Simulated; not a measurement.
The crystal is CaTiO3 (Perovskite).

```yaml
crystal:
  lattice:
    - [5.44000, 0.00000, 0.00000]
    - [0.00000, 7.63900, 0.00000]
    - [0.00000, 0.00000, 5.38000]
  atoms:
    - { symbol: Ca, position: [0.03560, 0.25000, 0.00648] }
    - { symbol: Ca, position: [0.96440, 0.75000, 0.99352] }
    - { symbol: Ca, position: [0.46440, 0.75000, 0.50648] }
    - { symbol: Ca, position: [0.53560, 0.25000, 0.49352] }
    - { symbol: Ti, position: [0.50000, 0.00000, 0.00000] }
    - { symbol: Ti, position: [0.50000, 0.50000, 0.00000] }
    - { symbol: Ti, position: [0.00000, 0.00000, 0.50000] }
    - { symbol: Ti, position: [0.00000, 0.50000, 0.50000] }
    - { symbol: O, position: [0.98390, 0.25000, 0.57110] }
    - { symbol: O, position: [0.01610, 0.75000, 0.42890] }
    - { symbol: O, position: [0.51610, 0.75000, 0.07110] }
    - { symbol: O, position: [0.48390, 0.25000, 0.92890] }
    - { symbol: O, position: [0.28880, 0.03730, 0.28970] }
    - { symbol: O, position: [0.71120, 0.53730, 0.71030] }
    - { symbol: O, position: [0.21120, 0.96270, 0.78970] }
    - { symbol: O, position: [0.78880, 0.46270, 0.21030] }
    - { symbol: O, position: [0.71120, 0.96270, 0.71030] }
    - { symbol: O, position: [0.28880, 0.46270, 0.28970] }
    - { symbol: O, position: [0.78880, 0.03730, 0.21030] }
    - { symbol: O, position: [0.21120, 0.53730, 0.78970] }
```

The cell and positions come from the Crystallography Open Database and are kept as given unless a step says otherwise. PAW set soft_2, made with PBE.

Gaps computed with an electronic-structure code without a self-energy: LDA 2.34 eV and HSE06 3.91 eV.

Question: Estimate the G0W0@LDA gap with 4×2×4 mesh, 932 empty bands, screening to 150 eV, default PAW files.

About 4.06 eV: on its mesh the run moves the gap from 2.33 eV by +1.72 eV. Among the scalar-relativistic levels given, HSE06 is nearest (−0.15 eV). Bands and cutoff are finite, so the gap is not at the basis limit. The miss can reach some tenths of an eV and take either sign; the mesh is an error of its own. The 4×2×4 mesh is coarse for this cell (its supercell is 15 Å along the shortest edge). The RPA ε∞ on it, from the LDA start, is 6.22, 6.33 and 6.47; such meshes misread the long-range screening, most where the gap is narrow.

What the underlying runs cost (CaTiO3, 20 atoms, cutoff 420 eV), all on 1 × NVIDIA H100 80GB HBM3 with 8 threads of AMD EPYC 7R13 (Zen 3), shared host:

| run | level | k-mesh | empty bands | screening cutoff | frequencies | wall time |
| --- | --- | --- | --- | --- | --- | --- |
| SCF and bands | LDA | 4×4×4 | – | – | – | 3 s |
| G0W0 | LDA | 4×2×4 | 932 | 150 eV | contour deformation | 51 s |
| SCF and bands | HSE06 | 4×2×4 | – | – | – | 24 s |

[Paths, hosts, dates, memory and timing lines, banners, echoed tables and standing remarks are left out of the program output.]

[Logs are printed without paths, hosts, clocks, repeated set-up lines and the standing remarks that a program may print on its own settings, such as how far it seeks lower states.]

[Runs of the session that timed out or met a known fault of the program may be left out.]

[Cells called generated may have been cut or substituted from an entry of the Crystallography Open Database or the Materials Project.]

[Hosts, paths, dates, database ids (printed as entryN), source tags and the programs' standing remarks are cut or masked in the printed files.]
